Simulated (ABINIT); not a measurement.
# AlP (F-43m): Bethe-Salpeter spectra with ABINIT

Aim: the absorption spectrum of AlP (F-43m) with electron-hole interaction, and what each part of the kernel does.

Calculated with ABINIT 10.8.3; PBE and many-body steps on it, plane waves.

Most raw output is cut from this account.

The database entry behind the starting cell differs from later determinations by our own check (0.1 to 0.3 % short, probably kX units), so it need not match the best structure at ambient conditions.

### 1. Starting point

The structure is cubic, space group F-43m (No. 216). Conventional cell: a = 5.451 Å, b = 5.451 Å, c = 5.451 Å, α = 90.00°, β = 90.00°, γ = 90.00°. Al has 4 P at 2.36 Å nearest. Nearest to P lie 4 Al at 2.36 Å. Farther neighbours are not listed.

The cell and positions come from the Crystallography Open Database and are kept as given unless a step says otherwise.

### 2. Empty states on the mesh, 4×4×4 mesh, 103 bands

This step: ABINIT 10.8.3; DFT, PBE, plane waves, norm-conserving pseudopotentials.

The sums over transitions need many empty states on a uniform mesh; this step solves for them.

The input, run.abi:

```
acell 3*1.0 Angstrom
rprim 
  -0.000000000000 2.725500000000 2.725500000000
  2.725500000000 -0.000000000000 2.725500000000
  2.725500000000 2.725500000000 -0.000000000000
ntypat 2
znucl 13 15
natom 2
typat 1 2
xred 
  0.000000000000 0.000000000000 0.000000000000
  0.250000000000 0.250000000000 0.250000000000
pp_dirpath "pseudos"
pseudos "Al.upf, P.upf"
ecut 18
ngkpt 4 4 4
nshiftk 1
shiftk 0 0 0
kptopt 1
chksymbreak 0
irdden 1
istwfk *1
nband 103
prtvol 0
optdriver 6
gwr_task "HDIAGO"
paral_kgb 0
occopt 1
indata_prefix "in"
outdata_prefix "out"
tmpdata_prefix "tmp"
```

Started as:

```console
$ OMP_NUM_THREADS=1 mpirun -n 8 abinit run.abi > log
```

Wall time 3 s (8 MPI ranks of Arm Neoverse V2, shared host); peak memory 0.12 GiB; 23 s of CPU time.

Numbers from this step:

| Item | Value |
| --- | --- |
| gap | 1.564 eV |
| k of the valence top | 0, 0, 0 |
| k of the conduction bottom | 0.5, 0.5, 0 |
| least direct gap | 3.325 eV |
| k points computed | 8 |
| lowest point of the top converged band, above the valence top | 88.5455 eV |

On this mesh the gap is 1.564 eV.

The density comes from a self-consistent run that is not shown.

### 3. Screening, 4×4×4 mesh, 95 bands, screening to 163.3 eV

The RPA dielectric matrix is built and inverted for each q.

This step: RPA screening on PBE, plane waves, norm-conserving pseudopotentials.

Changes to run.abi since step 2:

```diff
@@ -20,10 +20,11 @@
 chksymbreak 0
-irdden 1
 istwfk *1
-nband 103
-prtvol 0
-optdriver 6
-gwr_task "HDIAGO"
-paral_kgb 0
 occopt 1
+irdwfk 1
+optdriver 3
+nband 95
+ecuteps 6
+inclvkb 2
+awtr 1
+symchi 1
 indata_prefix "in"
```

Run time: 4.3 s. Hardware: 8 MPI ranks; peak memory 0.73 GiB.

This step gave:

- ε∞ with local fields, on this mesh, along the program's q direction: 10.70
- the same without local fields: 12.19
- plasma frequency: 16.51 eV
- plane waves in the screening matrix: 181

Local fields lower ε∞ by 12 %. On a Γ-centred mesh this coarse the value itself is usually too large, while a short band sum pulls it down.

### 4. Self-energy, 4×4×4 mesh, 95 bands, screening to 163.3 eV

The self-energy is evaluated for the states that the input lists, and the levels follow from it, in one-shot runs by the linearised quasiparticle equation.

This step: G0W0 on PBE, plane waves, norm-conserving pseudopotentials.

Changes to run.abi since step 3:

```diff
@@ -23,8 +23,17 @@
 irdwfk 1
-optdriver 3
+optdriver 4
 nband 95
+gwcalctyp 0
+ecutsigx 18
+symsigma 1
+nkptgw 2
+kptgw 
+  0.0000000000 0.0000000000 0.0000000000
+  0.5000000000 0.5000000000 0.0000000000
+bdgw 
+  2 8
+  3 6
 ecuteps 6
-inclvkb 2
-awtr 1
-symchi 1
+irdscr 1
+ppmodel 1
 indata_prefix "in"
```

Wall time 3.6 s (8 MPI ranks); peak memory 0.81 GiB; 28 s of CPU time.

This step gave:

| Property | Result |
| --- | --- |
| G0W0 gap on the points computed | 2.313 eV |
| starting gap on the mesh | 1.564 eV |
| k of the valence top | 0, 0, 0 |
| k of the conduction bottom | 0.5, 0.5, 0 |
| least direct G0W0 gap on the computed points | 4.216 eV |

The gap on the mesh goes from 1.56 eV to 2.31 eV, a correction of +0.75 eV.

The gap opens by 0.749 eV; the next steps shift the empty bands rigidly by 0.891 eV, the correction at the start's least direct gap.

### 5. Dielectric constant by perturbation theory

The response to a uniform field gives ε∞, a yardstick for the screening that GW builds on its mesh.

This step: DFT, PBE, linear response to an electric field, plane waves, norm-conserving pseudopotentials.

The input, run.abi:

```
acell 3*1.0 Angstrom
rprim 
  -0.000000000000 2.725500000000 2.725500000000
  2.725500000000 -0.000000000000 2.725500000000
  2.725500000000 2.725500000000 -0.000000000000
ntypat 2
znucl 13 15
natom 2
typat 1 2
xred 
  0.000000000000 0.000000000000 0.000000000000
  0.250000000000 0.250000000000 0.250000000000
pp_dirpath "pseudos"
pseudos "Al.upf, P.upf"
ecut 18
ngkpt 8 8 8
nshiftk 1
shiftk 0.5 0.5 0.5
chksymbreak 0
ndtset 3
nband 4
occopt 1
istwfk *1
nstep 60
tolwfr1 1e-18
iscf2 -3
rfelfd2 2
kptopt2 2
getwfk2 1
tolwfr2 1e-18
rfelfd3 3
kptopt3 2
getwfk3 1
getddk3 2
tolvrs3 1e-08
rfdir 1 1 1
nqpt2 1
nqpt3 1
qpt 0 0 0
prtwf3 0
prtden 0
optforces1 0
optstress1 0
kptopt1 1
indata_prefix "in"
outdata_prefix "out"
tmpdata_prefix "tmp"
```

The job ended after 21 s (8 MPI ranks; peak memory 0.57 GiB; 2.8 min of CPU time).

The field response gives a mean ε∞ of 8.14, which the model screening below takes as its input.

### 6. Excitons

Light makes an electron and a hole together. The Bethe-Salpeter equation adds their screened attraction and their exchange, in a window of bands around the gap.

This step: Bethe-Salpeter equation on PBE with a scissors shift, plane waves, norm-conserving pseudopotentials.

The input, run.abi:

```
acell 3*1.0 Angstrom
rprim 
  -0.000000000000 2.725500000000 2.725500000000
  2.725500000000 -0.000000000000 2.725500000000
  2.725500000000 2.725500000000 -0.000000000000
ntypat 2
znucl 13 15
natom 2
typat 1 2
xred 
  0.000000000000 0.000000000000 0.000000000000
  0.250000000000 0.250000000000 0.250000000000
pp_dirpath "pseudos"
pseudos "Al.upf, P.upf"
ecut 18
ngkpt 4 4 4
nshiftk 1
shiftk 0 0 0
kptopt 1
chksymbreak 0
istwfk *1
occopt 1
irdwfk 1
optdriver 99
bs_calctype 1
mbpt_sciss 0.891 eV
bs_loband 2
nband 6
bs_exchange_term 1
bs_coulomb_term 11
bs_coupling 0
bs_algorithm 1
bs_freq_mesh 0 7 0.05 eV
zcut 0.1 eV
ecuteps 3
ecutwfn 12
inclvkb 2
irdscr 1
indata_prefix "in"
outdata_prefix "out"
tmpdata_prefix "tmp"
```

Wall time 2.8 s (8 MPI ranks); peak memory 0.07 GiB.

This step gave:

```yaml
direct_gap_of_the_transition_levels: 4.216 eV
transitions_in_the_window: 384
first_strong_exciton_over_a_fiftieth_of_the_strongest_listed: 3.926 eV
lowest_state: 3.926 eV
binding_of_the_lowest_state_below_the_direct_gap: 0.2899 eV
coulomb_term_of_one_mesh_cell: 0.2783 eV
```

The binding is 1.0 times the screened Coulomb term of one mesh cell (0.28 eV), so it is not shown settled.

The lowest state lies at 3.926 eV, 0.290 eV under the direct gap.

Lines within 3 meV are set at the lowest of them, and the highest group, which the list may cut short, is left out. Lines of the exciton spectrum (strongest = 100):

```csv
position (eV),lines merged,"oscillator strength, relative"
3.926,1,49
3.931,2,87
4.162,1,63
4.170,2,100
4.184,1,0.4
4.192,2,3.3
4.219,2,14
4.289,1,0.4
4.297,2,4.3
```

The ε₂ has structure finer than the step of the table below, so its rows give means over 0.25 eV, whole bins alone (the curve runs from 0 to 6.95 eV). Peaks (eV: height): BSE 3.950: 44.8, 4.150: 57.0, 4.950: 41.3, 6.200: 13.1; no electron-hole interaction 4.650: 45.6, 5.250: 64.5, 6.450: 16.9; Kohn-Sham, no shift 3.750: 45.0, 4.350: 65.2, 5.600: 17.1.

Mean over the three Cartesian directions of q; broadening 0.1 eV; transition window only. Limits: finite bands, cutoff and mesh; coarse k mesh; exciton not shown settled in the k mesh. The ε₂ by photon energy; means over each step:

```
photon energy (eV)     BSE  no electron-hole interaction  Kohn-Sham, no shift
              0.25  0.0224                        0.0158               0.0288
              0.50  0.0456                        0.0322               0.0590
              0.75  0.0708                        0.0495               0.0922
              1.00  0.0991                        0.0686                0.130
              1.25   0.132                        0.0900                0.176
              1.50   0.172                         0.115                0.233
              1.75   0.222                         0.145                0.309
              2.00   0.288                         0.181                0.415
              2.25   0.379                         0.228                0.572
              2.50   0.510                         0.289                0.830
              2.75   0.716                         0.373                 1.32
              3.00    1.07                         0.495                 2.63
              3.25    1.79                         0.686                 8.87
              3.50    3.77                          1.02                 22.1
              3.75    15.2                          1.73                 39.4
              4.00    41.3                          4.27                 21.9
              4.25    45.8                          12.8                 45.6
              4.50    20.4                          32.9                 42.6
              4.75    23.3                          31.6                 20.1
              5.00    33.7                          27.5                 5.53
              5.25    20.9                          51.0                 7.62
              5.50    6.31                          35.2                 14.9
              5.75    3.48                          9.86                 7.27
              6.00    7.83                          5.00                 1.91
              6.25    10.4                          11.4                 1.15
              6.50    2.97                          13.5                 1.61
              6.75    1.15                          3.62                 2.33
```

### 7. Model screening

Changes to run.abi since step 6:

```diff
@@ -27,5 +27,5 @@
 bs_loband 2
-nband 6
+nband 5
 bs_exchange_term 1
-bs_coulomb_term 11
+bs_coulomb_term 21
 bs_coupling 0
@@ -37,3 +37,4 @@
 inclvkb 2
-irdscr 1
+mdf_epsinf 8.14
+irdden 1
 indata_prefix "in"
```

Wall time 2 s (8 MPI ranks); peak memory 0.07 GiB; 15 s of CPU time.

Numbers from this step:

```yaml
direct_gap_of_the_transition_levels: 4.216 eV
transitions_in_the_window: 192
first_strong_exciton_over_a_fiftieth_of_the_strongest_listed: 3.863 eV
lowest_state: 3.863 eV
binding_of_the_lowest_state_below_the_direct_gap: 0.3529 eV
coulomb_term_of_one_mesh_cell: 0.3658 eV
```

The binding is 0.96 times the screened Coulomb term of one mesh cell (0.37 eV), so it is not shown settled.

The lowest state lies at 3.863 eV, 0.353 eV under the direct gap.

The ε₂ has structure finer than the step of the table below, so its rows give means over 0.25 eV, whole bins alone (the curve runs from 0 to 6.95 eV). Peaks (eV: height): BSE 4.100: 55.3, 4.900: 45.4; no electron-hole interaction 4.650: 45.4, 5.250: 62.6; Kohn-Sham, no shift 3.750: 44.8, 4.350: 63.5.

Mean over the three Cartesian directions of q; broadening 0.1 eV; transition window only. Limits: finite bands, cutoff and mesh; coarse k mesh; exciton not shown settled in the k mesh. Table of ε₂ by photon energy; means over each step:

```
photon energy (eV)     BSE  no electron-hole interaction  Kohn-Sham, no shift
              0.25  0.0200                        0.0142               0.0262
              0.50  0.0408                        0.0289               0.0538
              0.75  0.0633                        0.0446               0.0841
              1.00  0.0888                        0.0618                0.119
              1.25   0.119                        0.0812                0.161
              1.50   0.155                         0.104                0.215
              1.75   0.201                         0.131                0.286
              2.00   0.261                         0.165                0.386
              2.25   0.344                         0.208                0.536
              2.50   0.466                         0.266                0.785
              2.75   0.657                         0.345                 1.27
              3.00   0.992                         0.461                 2.56
              3.25    1.69                         0.644                 8.77
              3.50    3.72                         0.966                 22.0
              3.75    15.9                          1.66                 39.1
              4.00    37.6                          4.19                 21.5
              4.25    40.5                          12.7                 44.5
              4.50    16.6                          32.8                 36.4
              4.75    29.6                          31.4                 16.3
              5.00    29.6                          26.9                 3.91
              5.25    14.8                          48.6                 2.26
              5.50    3.59                          28.1                 2.57
              5.75    1.91                          7.88                 1.31
              6.00    2.80                          2.77                0.712
              6.25    1.64                          2.53                0.592
              6.50   0.794                          1.94                 1.14
              6.75   0.553                          1.02                 1.05
```

### 8. Empty states on the mesh, 6×6×6 mesh, 16 bands

This step: DFT, PBE, plane waves, norm-conserving pseudopotentials.

The input, run.abi:

```
acell 3*1.0 Angstrom
rprim 
  -0.000000000000 2.725500000000 2.725500000000
  2.725500000000 -0.000000000000 2.725500000000
  2.725500000000 2.725500000000 -0.000000000000
ntypat 2
znucl 13 15
natom 2
typat 1 2
xred 
  0.000000000000 0.000000000000 0.000000000000
  0.250000000000 0.250000000000 0.250000000000
pp_dirpath "pseudos"
pseudos "Al.upf, P.upf"
ecut 18
ngkpt 6 6 6
nshiftk 1
shiftk 0 0 0
kptopt 1
chksymbreak 0
iscf -2
irdden 1
istwfk *1
nband 16
nbdbuf 4
tolwfr 1e-09
nstep 60
prtvol 0
indata_prefix "in"
outdata_prefix "out"
tmpdata_prefix "tmp"
```

The job ended after 2.1 s (8 MPI ranks; peak memory 0.07 GiB; 16 s of CPU time).

Numbers from this step:

| Quantity | Value |
| --- | --- |
| gap | 1.564 eV |
| k of the valence top | 0, 0, 0 |
| k of the conduction bottom | 0.5, 0.5, 0 |
| least direct gap | 3.325 eV |
| k points computed | 16 |
| lowest point of the top converged band, above the valence top | 12.20 eV |

On this mesh the gap is 1.564 eV.

### 9. k mesh (6×6×6)

This step: Bethe-Salpeter equation on PBE with a scissors shift, plane waves, norm-conserving pseudopotentials.

Changes to run.abi since step 8:

```diff
@@ -20,10 +20,21 @@
 chksymbreak 0
-iscf -2
+istwfk *1
+occopt 1
+irdwfk 1
+optdriver 99
+bs_calctype 1
+mbpt_sciss 0.891 eV
+bs_loband 2
+nband 5
+bs_exchange_term 1
+bs_coulomb_term 21
+bs_coupling 0
+bs_algorithm 1
+bs_freq_mesh 0 7 0.05 eV
+zcut 0.1 eV
+ecuteps 3
+ecutwfn 12
+inclvkb 2
+mdf_epsinf 8.14
 irdden 1
-istwfk *1
-nband 16
-nbdbuf 4
-tolwfr 1e-09
-nstep 60
-prtvol 0
 indata_prefix "in"
```

The job ended after 5.3 s (8 MPI ranks; peak memory 0.52 GiB; 42 s of CPU time).

This step gave:

```yaml
direct_gap_of_the_transition_levels: 4.216 eV
transitions_in_the_window: 648
first_strong_exciton_over_a_fiftieth_of_the_strongest_listed: 3.972 eV
lowest_state: 3.972 eV
binding_of_the_lowest_state_below_the_direct_gap: 0.2436 eV
coulomb_term_of_one_mesh_cell: 0.2439 eV
```

The binding is 1.00 times the screened Coulomb term of one mesh cell (0.24 eV), so it is not shown settled.

The lowest state lies at 3.972 eV, 0.244 eV under the direct gap.

The window of bands is narrower than in the first exciton run, so this row is not like for like with it.

### 10. Empty states on the mesh, 8×8×8 mesh, 16 bands

This step: DFT, PBE, plane waves, norm-conserving pseudopotentials.

The input, run.abi:

```
acell 3*1.0 Angstrom
rprim 
  -0.000000000000 2.725500000000 2.725500000000
  2.725500000000 -0.000000000000 2.725500000000
  2.725500000000 2.725500000000 -0.000000000000
ntypat 2
znucl 13 15
natom 2
typat 1 2
xred 
  0.000000000000 0.000000000000 0.000000000000
  0.250000000000 0.250000000000 0.250000000000
pp_dirpath "pseudos"
pseudos "Al.upf, P.upf"
ecut 18
ngkpt 8 8 8
nshiftk 1
shiftk 0 0 0
kptopt 1
chksymbreak 0
iscf -2
irdden 1
istwfk *1
nband 16
nbdbuf 4
tolwfr 1e-09
nstep 60
prtvol 0
indata_prefix "in"
outdata_prefix "out"
tmpdata_prefix "tmp"
```

The job ended after 2.6 s (8 MPI ranks; peak memory 0.07 GiB).

Numbers from this step:

| Property | Result |
| --- | --- |
| gap | 1.564 eV |
| k of the valence top | 0, 0, 0 |
| k of the conduction bottom | 0.5, 0.5, 0 |
| least direct gap | 3.325 eV |
| k points computed | 29 |
| lowest point of the top converged band, above the valence top | 11.84 eV |

On this mesh the gap is 1.564 eV.

### 11. k mesh (8×8×8)

This step: Bethe-Salpeter equation on PBE with a scissors shift, plane waves, norm-conserving pseudopotentials.

Changes to run.abi since step 10:

```diff
@@ -20,10 +20,21 @@
 chksymbreak 0
-iscf -2
+istwfk *1
+occopt 1
+irdwfk 1
+optdriver 99
+bs_calctype 1
+mbpt_sciss 0.891 eV
+bs_loband 2
+nband 5
+bs_exchange_term 1
+bs_coulomb_term 21
+bs_coupling 0
+bs_algorithm 1
+bs_freq_mesh 0 7 0.05 eV
+zcut 0.1 eV
+ecuteps 3
+ecutwfn 12
+inclvkb 2
+mdf_epsinf 8.14
 irdden 1
-istwfk *1
-nband 16
-nbdbuf 4
-tolwfr 1e-09
-nstep 60
-prtvol 0
 indata_prefix "in"
```

Elapsed: 28 s, on 8 MPI ranks; peak memory 0.64 GiB; 3.8 min of CPU time.

This step gave:

```yaml
direct_gap_of_the_transition_levels: 4.216 eV
transitions_in_the_window: 1536
first_strong_exciton_over_a_fiftieth_of_the_strongest_listed: 4.031 eV
lowest_state: 4.031 eV
binding_of_the_lowest_state_below_the_direct_gap: 0.1848 eV
coulomb_term_of_one_mesh_cell: 0.1829 eV
```

The binding is 1.0 times the screened Coulomb term of one mesh cell (0.18 eV), so it is not shown settled.

The lowest state lies at 4.031 eV, 0.185 eV under the direct gap.

The window of bands is narrower than in the first exciton run, so this row is not like for like with it.

### 12. Empty states on the mesh, 10×10×10 mesh, 16 bands

This step: DFT, PBE, plane waves, norm-conserving pseudopotentials.

The input, run.abi:

```
acell 3*1.0 Angstrom
rprim 
  -0.000000000000 2.725500000000 2.725500000000
  2.725500000000 -0.000000000000 2.725500000000
  2.725500000000 2.725500000000 -0.000000000000
ntypat 2
znucl 13 15
natom 2
typat 1 2
xred 
  0.000000000000 0.000000000000 0.000000000000
  0.250000000000 0.250000000000 0.250000000000
pp_dirpath "pseudos"
pseudos "Al.upf, P.upf"
ecut 18
ngkpt 10 10 10
nshiftk 1
shiftk 0 0 0
kptopt 1
chksymbreak 0
iscf -2
irdden 1
istwfk *1
nband 16
nbdbuf 4
tolwfr 1e-09
nstep 60
prtvol 0
indata_prefix "in"
outdata_prefix "out"
tmpdata_prefix "tmp"
```

It took 3.1 s on 8 MPI ranks; peak memory 0.4 GiB.

This step gave:

* gap: 1.564 eV
* k of the valence top: 0, 0, 0
* k of the conduction bottom: 0.5, 0.5, 0
* least direct gap: 3.325 eV
* k points computed: 47
* lowest point of the top converged band, above the valence top: 11.88 eV

On this mesh the gap is 1.564 eV.

(Part 1 of 2 ends here.)

[Paths, hosts, dates, memory and timing lines, banners, echoed tables and standing remarks are left out of the program output.]

[Logs are printed without paths, hosts, clocks, repeated set-up lines and the standing remarks that a program may print on its own settings, such as how far it seeks lower states.]

[Runs of the session that timed out or met a known fault of the program may be left out.]

[Hosts, paths, dates, database ids (printed as entryN), source tags and the programs' standing remarks are cut or masked in the printed files.]

[G0W0 gaps are taken among the corrected bands and points alone; a level outside them can change the order at an edge.]

[Where the unnamed code stands beside ABINIT at settings called matched, ABINIT's density can come from a denser mesh and the files from another edition; pairs whose starting gaps differed by over 0.03 eV were left out, so agreement reads better than it is.]
